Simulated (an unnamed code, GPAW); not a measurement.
# Polarisability and absorbance of two-dimensional HfS2 (model structure), part 2 of 2

A sheet has no bulk dielectric constant, so the results for HfS2 (model structure) are given per area. The structure is a model built here, which may or may not match a known phase. The cell is first relaxed with the unnamed code.

GPAW 26.7.0; DFT, revPBE, plane-wave PAW (GPAW data sets), scalar-relativistic, RPA, optical limit.

So far: Set-up; Relaxation.

## 3. Ground state

First the ground state: is it a metal or has it a gap?

This step: DFT, revPBE, plane-wave PAW (GPAW data sets), scalar-relativistic, ground state (GPAW 26.7.0).

The cell differs from the one that the last finished run ended in (c 29.703 → 18.848 Å).

gs.py reads:

```python
from ase import Atoms
from ase.dft.bandgap import bandgap
from gpaw import GPAW, PW, FermiDirac

atoms = Atoms(['Hf', 'S', 'S'],
              cell=[[3.68047985, 0.00000000, 0.00000000],
                    [-1.84023993, 3.18738904, 0.00000000],
                    [0.00000000, 0.00000000, 18.84750000]],
              scaled_positions=[[1.00000000, 1.00000000, 0.50000000],
                                [0.33333333, 0.66666667, 0.42326695],
                                [0.66666667, 0.33333333, 0.57673305]],
              pbc=[True, True, False])
atoms.calc = GPAW(mode=PW(450), xc='revPBE', kpts={'size': (7, 7, 1), 'gamma': True},
                  occupations=FermiDirac(0.05), maxiter=150, txt='gs.txt')
print('energy (eV)', atoms.get_potential_energy())
print('Fermi level (eV)', atoms.calc.get_fermi_level())
print('valence electrons', atoms.calc.get_number_of_electrons())
print('gap (eV)', bandgap(atoms.calc, output=None)[0])
print('direct gap (eV)', bandgap(atoms.calc, direct=True, output=None)[0])
atoms.calc.write('gs.gpw')
```

The run is started by

```bash
> OMP_NUM_THREADS=1 python gs.py
```

Numbers of over 12 decimals in the logs are rounded to 6 here.

Output:

```text
__  _  _
 | _ |_)|_||  |
 |__||  | ||/\| - 26.7.0

Versions:
  Python: 3.12.14
  ASE:    3.29.0
  Numpy:  2.5.5
  Scipy:  1.18.1
  Libxc:  7.0.0

Input parameters:
  mode=PW(ecut=450.000000),
  kpts=MonkhorstPack(size=(7, 7, 1), gamma=True),
  maxiter=150,
  occupations=Occupations(name='fermi-dirac', width=0.05, fixmagmom=False),
  xc=XC(name='revPBE')

Diagonalizing LCAO Hamiltonian
Converting LCAO to pw mode

            SHf

        S

Atoms  # Å, Bohr magnetons
|   | symbol |         x |        y |         z |    initial magnetic moments |
| 0 |     Hf |  1.840240 | 3.187389 |  9.423750 | ( 0.0000,  0.0000,  0.0000) |
| 1 |      S | -0.000000 | 2.124926 |  7.977524 | ( 0.0000,  0.0000,  0.0000) |
| 2 |      S |  1.840240 | 1.062463 | 10.869976 | ( 0.0000,  0.0000,  0.0000) |

Unit cell  # Å
| periodic |         x |        y |         z |   lengths |     angles |
|      yes |  3.680480 | 0.000000 |  0.000000 |  3.680480 |  90.000000 |
|      yes | -1.840240 | 3.187389 |  0.000000 |  3.680480 |  90.000000 |
|       no |  0.000000 | 0.000000 | 18.847500 | 18.847500 | 120.000000 |

Number of symmetries: 2
Symmetry operations  # r_c * U_cc + t_c -> r_c
|   | kind |            matrix            |
| 0 |  E   |  1, 0, 0,  0, 1, 0,  0, 0, 1 |
| 1 |  i   | -1, 0, 0,  0,-1, 0,  0, 0,-1 |

BZ-sampling:
  Number of BZ points: 49
  Number of IBZ points: 25

  Monkhorst-Pack size: [7, 7, 1]
  Monkhorst-Pack shift: [0, 0, 0]

K-points  # in reciprocal-cell coordinates
|     |                                coordinates |     weight |
|   0 | (  0.00000000,   0.00000000,   0.00000000) | 0.02040816 |
|   1 | (  0.00000000,   0.14285714,   0.00000000) | 0.04081633 |
|   2 | (  0.00000000,   0.28571429,   0.00000000) | 0.04081633 |
|   3 | (  0.00000000,   0.42857143,   0.00000000) | 0.04081633 |
|   4 | (  0.14285714,  -0.42857143,   0.00000000) | 0.04081633 |
|   5 | (  0.14285714,  -0.28571429,   0.00000000) | 0.04081633 |
|   6 | (  0.14285714,  -0.14285714,   0.00000000) | 0.04081633 |
|   7 | (  0.14285714,   0.00000000,   0.00000000) | 0.04081633 |
|   8 | (  0.14285714,   0.14285714,   0.00000000) | 0.04081633 |
|   9 | (  0.14285714,   0.28571429,   0.00000000) | 0.04081633 |
| ... |                                            |            |
|  24 | (  0.42857143,   0.42857143,   0.00000000) | 0.04081633 |

Plane wave coefficients: 4811
Cutoff: 450.000000 eV

Spin-components: 1 (collinear spins)
Bands:           19
Projectors:      16
Spin-degeneracy: 2
Datatype:        complex128

Parallelization:
  kpt:    1
  domain: 1
  band:   1

Density:
  Valence electrons: 24.0
  Components: 1
  Grid points: [20 20 96]
  Charge: 0.0  # |e|

Potential:
  Grid points: [20 20 96]

species:
  Hf:
    name:    Hafnium
    id:
    Z:       72.0
    valence: 12
    core:    60
    charge:  0.0  # [|e|]
    compensation charges:
      type: gauss
      rc: 0.41  # [Å]
      lmax: 2
    cutoffs:
      filter: 2.36  # [Å]
      core: 4.02  # [Å]
    projectors
    | kind |    occ | energy [eV] | rcut [Å] |
    |   5s |  2.000 |     -66.818 |    1.397 |
    |   6s |  2.000 |      -5.050 |    1.397 |
    |   5p |  6.000 |     -35.584 |    1.307 |
    |   6p |  0.000 |      -1.383 |    1.307 |
    |   5d |  2.000 |      -2.651 |    1.334 |
    |    d |        |      24.560 |    1.334 |

    Using partial waves for Hf as LCAO basis

  S:
    name:    Sulfur
    id:
    Z:       16.0
    valence: 6
    core:    10
    charge:  0.0  # [|e|]
    compensation charges:
      type: gauss
      rc: 0.24  # [Å]
      lmax: 2
    cutoffs:
      filter: 1.77  # [Å]
      core: 1.66  # [Å]
    projectors
    | kind |    occ | energy [eV] | rcut [Å] |
    |   3s |  2.000 |     -17.230 |    0.974 |
    |   3p |  4.000 |      -6.978 |    0.979 |
    |    s |        |       9.981 |    0.974 |
    |    p |        |      20.234 |    0.979 |
    |    d |        |       0.000 |    0.900 |

    Using partial waves for S as LCAO basis

Reference energy: -431616.054401  # eV

eigensolver:
  PPCG
  Converge bands: occupied
  niter=2

density mixing:
  MSR1-Mixer
  Pratt-step length: 0.05
  Maximum mixing coefficient: 0.75
  Old densities: 10
  SVD Regularization: 0.005
  Good broyden scale: 1.0
  Trust region scale: 1.0
  Backstep threshold: 4.0
  History deletion threshold: 6.0
  Fourier metric: weight=20.0, sigma=0.015

occupation numbers:
  Fermi-Dirac:
    width: 0.0500  # eV

poisson solver:
  ecut: 3600.000000  # eV

xc functional:
  name: revPBE with 2 nearest neighbor stencil

convergence criteria:
- Maximum [total energy] change in last 3 cyles: 0.0005 eV / valence electron
- Maximum integral of absolute [dens]ity change: 0.0001 electrons / valence electron
- Maximum integral of absolute [eigenst]ate change: 4e-08 eV^2 / valence electron
maximum number of iterations: 150

SCF iterations
|iter     |      energy | eigst |  dens |
|iter:   1||  -20.476567 | -0.08 |       |
|iter:   2||  -20.272833 | -1.55 | -1.00 |
|iter:   3||  -19.610223 | -1.03 | -1.05 |
|iter:   4||  -19.612190 | -2.17 | -1.54 |
|iter:   5||  -19.615991c| -2.92 | -1.82 |
|iter:   6||  -19.615093c| -3.17 | -2.07 |
|iter:   7||  -19.615130c| -4.12 | -3.25 |
|iter:   8||  -19.615137c| -4.64 | -3.61 |
|iter:   9||  -19.615137c| -5.16 | -4.38c|
|iter:  10||  -19.615138c| -5.60 | -5.05c|
|iter:  11||  -19.615138c| -6.09 | -5.44c|
|iter:  12||  -19.615138c| -6.54 | -5.88c|
|iter:  13||  -19.615138c| -7.03 | -6.32c|
|iter:  14||  -19.615138c| -7.45c| -6.59c|

Converged in 14 steps
Energy contributions relative to reference atoms: (reference = -431616.054401)

Energy contributions:
  Kinetic:          17.448450
  Coulomb:         -20.754925
  Zero:             -0.299967
  External:          0.000000
  Xc:              -16.008695
  Entropy:          -0.000000
  Spinorbit:         0.000000
  ----------------------------
  Free energy:     -19.615138
  Extrapolated:    -19.615138

dipole moment: (-6.682676, -11.574734, -0.000075)  # |e|*Ang

Fermi level: -2.181
Eigenvalues  # (at kpt = [0.000, 0.000, 0.000])
| band index |      eig [eV] | occ [0-2] |
|          0 |       -64.852 |     2.000 |
|        ... |               |           |
|          4 |       -15.511 |     2.000 |
|          5 |       -14.180 |     2.000 |
|          6 |        -6.717 |     2.000 |
|          7 |        -5.403 |     2.000 |
|          8 |        -5.403 |     2.000 |
|          9 |        -3.621 |     2.000 |
|         10 |        -2.880 |     2.000 |
|         11 |        -2.880 |     2.000 |
|         12 |        -0.749 |     0.000 |
|         13 |        -0.749 |     0.000 |
|         14 |         0.006 |     0.000 |
|         15 |         2.477 |     0.000 |
|         16 |         2.804 |     0.000 |
|         17 |         2.804 |     0.000 |
|         18 |         3.212 |     0.000 |

Gap: 1.453 eV
Transition (v -> c):
  (s=0, k=0, n=11, [0.00, 0.00, 0.00]) -> (s=0, k=18, n=12, [0.43, -0.43, 0.00])
Direct/indirect transitions are different
Direct gap: 2.130 eV
Transition at: (s=0, k=0, n=11, [0.00, 0.00, 0.00])
vacuum-level: 3.526  # V

--- standard output ---
energy (eV) -19.615138
Fermi level (eV) -2.181236
valence electrons 24.0
gap (eV) 1.452662
direct gap (eV) 2.130499
```

This step gave:

```
energy                 : -19.62 eV
Fermi energy           : -2.181 eV
gap on the k-mesh      : 1.453 eV
direct gap on the mesh : 2.130 eV
electrons              : 24
```

There is a gap, 1.45 eV on this mesh (points off the mesh can give less), so no carriers' term is needed.

## 4. Bands for the response

The response needs many more empty bands than the density does.

This step: DFT, revPBE, plane-wave PAW (GPAW data sets), scalar-relativistic, bands at fixed density (GPAW 26.7.0).

nscf.py reads:

```python
from ase.dft.bandgap import bandgap
from gpaw import GPAW, FermiDirac

calc = GPAW('gs.gpw').fixed_density(kpts={'size': (18, 18, 1), 'gamma': True}, nbands=34, convergence={'bands': 28},
                                    occupations=FermiDirac(0.001), txt='nscf.txt')
print('gap (eV)', bandgap(calc, output=None)[0])
print('direct gap (eV)', bandgap(calc, direct=True, output=None)[0])
calc.write('full.gpw', mode='all')
```

The run is started by

```bash
> OMP_NUM_THREADS=1 python nscf.py
```

Output:

```text
Diagonalizing LCAO Hamiltonian
Converting LCAO to pw mode
convergence criteria:
- Maximum integral of absolute [eigenst]ate change: 4e-08 eV^2 / valence electron
maximum number of iterations: 150

SCF iterations
|iter     |      energy | eigst |  dens |
|iter:   1||             | +2.46 |       |
|iter:   2||             | +1.23 |       |
|iter:   3||             | +0.30 |       |
|iter:   4||             | -0.87 |       |
|iter:   5||             | -2.03 |       |
|iter:   6||             | -2.90 |       |
|iter:   7||             | -3.74 |       |
|iter:   8||             | -4.46 |       |
|iter:   9||             | -5.22 |       |
|iter:  10||             | -5.89 |       |
|iter:  11||             | -6.61 |       |
|iter:  12||             | -7.18 |       |
|iter:  13||             | -7.67c|       |
SCF steps: 13
  __  _  _
 | _ |_)|_||  |
 |__||  | ||/\| - 26.7.0

Versions:
  Python: 3.12.14
  ASE:    3.29.0
  Numpy:  2.5.5
  Scipy:  1.18.1
  Libxc:  7.0.0

Input parameters:
  mode=PW(ecut=450.000000),
  convergence={'bands': 28},
  gpts=array([20, 20, 96]),
  kpts=MonkhorstPack(size=(18, 18, 1), gamma=True),
  maxiter=150,
  nbands=34,
  occupations=Occupations(name='fermi-dirac', width=0.001, fixmagmom=False),
  parallel={},
  xc=XC(name='revPBE')

--- standard output ---
gap (eV) 1.421952
direct gap (eV) 2.130499
```

Numbers from this step:

```
gap on the k-mesh : 1.422 eV
```

## 5. Dielectric function, RPA

Local fields let the induced charge screen the field inside the cell, which as a rule lowers ε, most along directions where the density is uneven.

This step: DFT, revPBE, plane-wave PAW (GPAW data sets), scalar-relativistic, RPA, optical limit (GPAW 26.7.0).

df.py reads:

```python
from gpaw.response.df import DielectricFunction

df = DielectricFunction('full.gpw', frequencies={'type': 'nonlinear', 'domega0': 0.03, 'omega2': 8},
                        ecut=50,
                        eta=0.1,
                        nbands=28,
                        truncation='2D',
                        txt='df.txt')
for direction in ['x', 'z']:
    df.get_polarizability(xc='RPA', direction=direction, filename=f'df_{direction}.csv')
```

The run is started by

```bash
> OMP_NUM_THREADS=1 python df.py
```

Output:

```text
Using integrator: PointIntegrator
NonLinearFrequencyDescriptor(from 0.000 to 75.754 eV, 514 points)
Nonperiodic BCs:  [False False  True]
Using integrator: PointIntegrator
NonLinearFrequencyDescriptor(from 0.000 to 75.754 eV, 514 points)
Nonperiodic BCs:  [False False  True]

Calculating chi0 body with:
    Ground state adapter containing:
    Number of spins: 1
    Number of kpoints: 324
    Number of irreducible kpoints: 164
    Number of completely occupied states: 12
    Number of partially occupied states: 12

    Linear response parametrization:
    q_c: [0.0, 0.0, 0.0]
    Number of frequency points: 514
    Planewave cutoff: 50.0
    Number of bands: 28
    Number of planewaves: 177
    Broadening (eta): 0.1

Integrating chi0 body.

Symmetries of q_c:
    Direct symmetries (Uq -> q): 2
    Indirect symmetries (TUq -> q): 0
In total 2 allowed symmetries.

164 groups of equivalent kpoints. 49.382716% reduction.

Integral kind: spectral function

Calculating chi0 optical extensions with:
    Ground state adapter containing:
    Number of spins: 1
    Number of kpoints: 324
    Number of irreducible kpoints: 164
    Number of completely occupied states: 12
    Number of partially occupied states: 12

    Linear response parametrization:
    Number of frequency points: 514
    Planewave cutoff: 50.0
    Number of bands: 28
    Number of planewaves: 177
    Broadening (eta): 0.1
Integrating chi0 head and wings.

Symmetries of q_c:
    Direct symmetries (Uq -> q): 2
    Indirect symmetries (TUq -> q): 0
In total 2 allowed symmetries.

164 groups of equivalent kpoints. 49.382716% reduction.

Integral kind: spectral function wings
```

Numbers from this step:

```
static polarisability along x : 3.367 Å
strongest absorbance peak     : 6.203 eV
peak absorbance               : 14.27 %
```

Some rows of df_x.csv (energy; Re and Im without local fields; Re and Im with them):

```text
0.000000, 3.793556, -0.000000, 3.366630, -0.000000
0.273828, 3.817594, 0.017824, 3.386457, 0.014691
0.555532, 3.895608, 0.038507, 3.450680, 0.031644
0.845458, 4.043779, 0.065841, 3.572145, 0.053802
1.143969, 4.295620, 0.107712, 3.777065, 0.087180
1.451455, 4.726299, 0.185279, 4.123179, 0.147567
1.768324, 5.544005, 0.382734, 4.766365, 0.295987
2.095014, 7.386267, 1.592632, 6.173625, 1.159997
2.431988, 8.114276, 6.669289, 7.153278, 4.628714
2.779740, 1.312468, 8.902838, 2.928247, 7.512589
3.138794, -0.646803, 2.601390, -0.551996, 2.615406
3.509712, -0.408283, 2.326759, -0.274334, 2.662377
3.893091, 1.281046, 1.238895, 1.130250, 1.178262
4.289570, 1.874150, 1.477179, 1.626607, 1.373740
4.699832, 2.002665, 1.739145, 1.736098, 1.567447
5.124608, 3.470019, 3.314962, 3.117833, 2.665897
5.564682, 1.400864, 4.152583, 1.441730, 3.507436
6.020896, 1.023823, 4.712602, 1.528997, 3.983183
6.494155, -0.477389, 3.707178, -0.142048, 3.567562
6.985432, -0.933957, 3.388567, -0.506098, 3.404592
7.495775, -1.081281, 2.085294, -1.044166, 2.109924
```

Values under the direct gap are tails of Lorentzian lines. The absorbance of the free sheet, E ∥ x by photon energy; read off at these points:

```tsv
photon energy (eV)	absorbance of the free sheet, E ∥ x (%)
0.20	0.00136
0.40	0.00559
0.60	0.0132
0.80	0.0254
1.00	0.0441
1.20	0.0730
1.40	0.120
1.60	0.202
1.80	0.369
2.00	0.867
2.20	2.59
2.40	5.76
2.60	10.2
2.80	12.1
2.86	13.0
3.00	7.86
3.20	4.57
3.40	5.91
3.47	6.31
3.60	3.87
3.80	2.74
4.00	3.22
4.20	3.67
4.40	3.85
4.60	5.21
4.80	4.12
5.00	5.80
5.20	9.58
5.40	11.1
5.60	11.0
5.71	11.5
5.80	10.8
6.00	12.7
6.20	14.2
6.23	14.2
6.40	12.7
6.60	12.1
6.80	12.7
7.00	13.1
7.04	13.2
7.20	12.1
7.40	9.67
7.60	8.79
7.80	9.54
```

Values under the direct gap are tails of Lorentzian lines. The Im polarisability per area by photon energy; read off at these points:

```tsv
photon energy (eV)	E ∥ x (Å)	E ∥ z (Å)
0.000	0	0
0.250	0.0134	7.3e-5
0.500	0.0281	1.5e-4
0.750	0.0457	2.2e-4
1.000	0.0692	3.0e-4
1.250	0.104	3.9e-4
1.500	0.162	4.8e-4
1.750	0.282	6.0e-4
2.000	0.687	7.4e-4
2.250	2.30	0.00103
2.500	5.78	0.00186
2.750	7.20	0.00354
2.859	8.26	0.00349
3.000	4.48	0.00407
3.250	2.27	0.00392
3.426	3.08	0.00484
3.500	2.76	0.00531
3.750	1.26	0.0111
4.000	1.31	0.0151
4.250	1.41	0.0152
4.500	1.80	0.0113
4.750	1.45	0.0108
5.000	1.94	0.00814
5.250	3.48	0.0117
5.500	3.64	0.0162
5.750	3.50	0.0176
6.000	3.82	0.0282
6.177	4.24	0.0516
6.250	4.12	0.0573
6.441	3.60	0.0686
6.500	3.55	0.0666
6.750	3.32	0.0611
7.000	3.41	0.0417
7.250	2.89	0.0390
7.500	2.10	0.0368
7.750	2.13	0.0415
```

The Re polarisability per area by photon energy:

```tsv
photon energy (eV)	E ∥ x (Å)	E ∥ z (Å)
0.0	3.37	0.320
0.2	3.38	0.321
0.4	3.41	0.321
0.6	3.47	0.321
0.8	3.55	0.321
1.0	3.67	0.322
1.2	3.83	0.323
1.4	4.05	0.323
1.6	4.37	0.324
1.8	4.86	0.326
2.0	5.68	0.327
2.2	6.57	0.328
2.4	7.22	0.330
2.6	4.94	0.332
2.8	2.53	0.333
3.0	-1.78	0.335
3.2	-0.0522	0.337
3.4	0.769	0.340
3.6	-0.0815	0.345
3.8	0.758	0.345
4.0	1.40	0.344
4.2	1.52	0.345
4.4	1.95	0.343
4.6	1.74	0.347
4.8	2.10	0.349
5.0	2.92	0.356
5.2	2.94	0.363
5.4	1.95	0.368
5.6	1.46	0.372
5.8	1.06	0.381
6.0	1.60	0.396
6.2	0.474	0.393
6.4	0.00542	0.381
6.6	-0.238	0.365
6.8	-0.214	0.355
7.0	-0.559	0.364
7.2	-1.13	0.366
7.4	-1.23	0.376
7.6	-0.834	0.386
7.8	-0.745	0.387
```

The most distinct maxima of the absorbance of the free sheet, E ∥ x lie at 2.86, 3.47 and 6.23 eV, the highest at 6.23 eV. 

## 6. Outcome

| Item | Value |
| --- | --- |
| static polarisability along x | 3.37 Å |
| strongest absorbance peak | 6.20 eV |
| peak absorbance | 14.3 % |

**Reading.** At this level (revPBE, RPA) the HfS2 sheet has a static in-plane polarisability of 3.37 Å and absorbs 3.2 % of green light at normal incidence. In the base run the highest peak of the absorbance is 14.3 % of normally incident light, at 6.20 eV (E ∥ x, up to 8 eV). On the mesh the gap is 1.42 eV and the least direct gap 2.13 eV, so on this mesh the band edges lie at different points. Excitons and phonon-assisted transitions are missing; revPBE gaps are as a rule too small, which pulls the onset down and the polarisability up. Spin-orbit coupling is left out although heavy atoms are present. The sum runs over mesh points, so small or evenly spaced maxima can still be ripples of the mesh. The curves end at 8 eV, about where the summed bands run out. GPAW gives the polarisability directly, with the Coulomb interaction cut off across the sheet. In this version of GPAW the matrix elements of the optical limit are incomplete, which can lower ε − 1 by up to a tenth where first-row anions or d states rule, and shift it by more in d metals.

[Machine, clock and banner lines and Python warnings are left out of the logs.]

[Logs are printed without paths, hosts, clocks, repeated set-up lines and the standing remarks that a program may print on its own settings, such as how far it seeks lower states.]

[Hosts, paths, dates, database ids (printed as entryN), source tags and the programs' standing remarks are cut or masked in the printed files.]
